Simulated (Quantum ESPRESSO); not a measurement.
The O K edge of atom 3 in RbHO (Cmc2_1), with 1 H at 0.98 Å, 3 Rb at 2.85 to 2.90 Å, 2 Rb at 3.04 Å and 2 Rb at 3.28 Å (8-fold, site symmetry m), was computed in 2 ways: full core hole (charged cell) and no core hole. Program and functional: Quantum ESPRESSO XSpectra, LDA, Lorentzian half width 0.3 eV up to 4 eV, rising linearly to 2.5 eV at 25 eV; cells of 6 and 12 atoms (the run without a hole in the smaller).

Each run is counted from its own lowest empty level or Fermi level and scaled to a mean of 1 over its first 20 eV. (XSpectra's own axis starts at xe0, in the gap; it has been shifted.)

```tsv
E (eV)	run 1	run 2
-2.00	0.04	0.03
-1.25	0.05	0.04
-0.50	0.08	0.05
0.25	0.16	0.09
1.00	0.40	0.22
1.75	0.99	0.46
2.50	2.26	1.12
3.25	1.87	1.09
4.00	1.71	1.38
4.75	1.67	1.49
5.50	1.81	1.68
6.25	1.55	1.68
7.00	1.30	1.57
7.75	1.16	1.51
8.50	1.03	1.44
9.25	0.88	1.31
10.00	0.75	1.16
10.75	0.70	1.03
11.50	0.69	0.92
12.25	0.69	0.85
13.00	0.70	0.82
13.75	0.70	0.80
14.50	0.71	0.80
15.25	0.74	0.81
16.00	0.74	0.81
16.75	0.73	0.79
17.50	0.73	0.77
18.25	0.73	0.75
19.00	0.75	0.75
19.75	0.77	0.75
20.50	0.78	0.76
21.25	0.79	0.77
22.00	0.80	0.78
22.75	0.79	0.78
23.50	0.78	0.77
24.25	0.77	0.77
25.00	0.75	0.77
25.75	0.75	0.77
26.50	0.74	0.77
27.25	0.72	0.77
28.00	0.71	0.76
28.75	0.69	0.75
29.50	0.67	0.74
30.25	0.65	0.72
31.00	0.63	0.70
31.75	0.62	0.68
```

**Question.** Which run is which?

Run 1: full core hole (charged cell) (area from −2 to 6 eV 8.4, main maxima 2.6 eV (2.34), 5.4 eV (1.82) and 21.7 eV (0.80)). Run 2: no core hole (area from −2 to 6 eV 5.9, main maxima 2.6 eV (1.14) and 5.9 eV (1.69)). With each curve scaled to its own mean, the area from −2 to 6 eV with the hole is 8.4 against 5.9, and the centre of weight from −1 to 20 eV moves by -0.9 eV: the hole pulls the absorber's empty states down.

Wall times in the study that this comes from, which may hold more runs than are used here (LDA, RbHO, cutoff 50 Ry), on shared hosts:

| program | run | atoms | k-mesh | core hole | hardware | wall time |
| --- | --- | --- | --- | --- | --- | --- |
| Quantum ESPRESSO's pw.x | SCF | 6 | 7×7×6 | – | 4 MPI ranks of Arm Neoverse V2 | 44 s |
| Quantum ESPRESSO's xspectra.x | a stored spectrum broadened anew | 6 | 6×6×5 | – | 1 thread of Arm Neoverse V2 | 6.9 s |
| Quantum ESPRESSO's pw.x | SCF | 12 | 4×3×3 | FCH | 4 MPI ranks of Arm Neoverse V2 | 44 s |
| Quantum ESPRESSO's xspectra.x | a stored spectrum broadened anew | 12 | 4×4×4 | FCH | 1 thread of Arm Neoverse V2 | 3.4 s |

Each time is that of one step. Some steps read the files of earlier runs, which need not all be listed here.

[Banner, clock and machine lines of the logs are left out without a mark of their own.]

[Logs are printed without paths, hosts, clocks, repeated set-up lines and the standing remarks that a program may print on its own settings, such as how far it seeks lower states.]

[Hosts, paths, dates, database ids (printed as entryN), source tags and the programs' standing remarks are cut or masked in the printed files.]

[Lists of maxima count a maximum above −3 eV only where it reaches 4 % of the highest in the window and stands out from its surroundings by 2 % of it (1.5 % where it reaches 55 %); shoulders and weaker maxima are passed over, and of the rest the first, up to two pre-edge ones and the few strongest are named.]

[This study's Quantum ESPRESSO runs used version 7.5.]
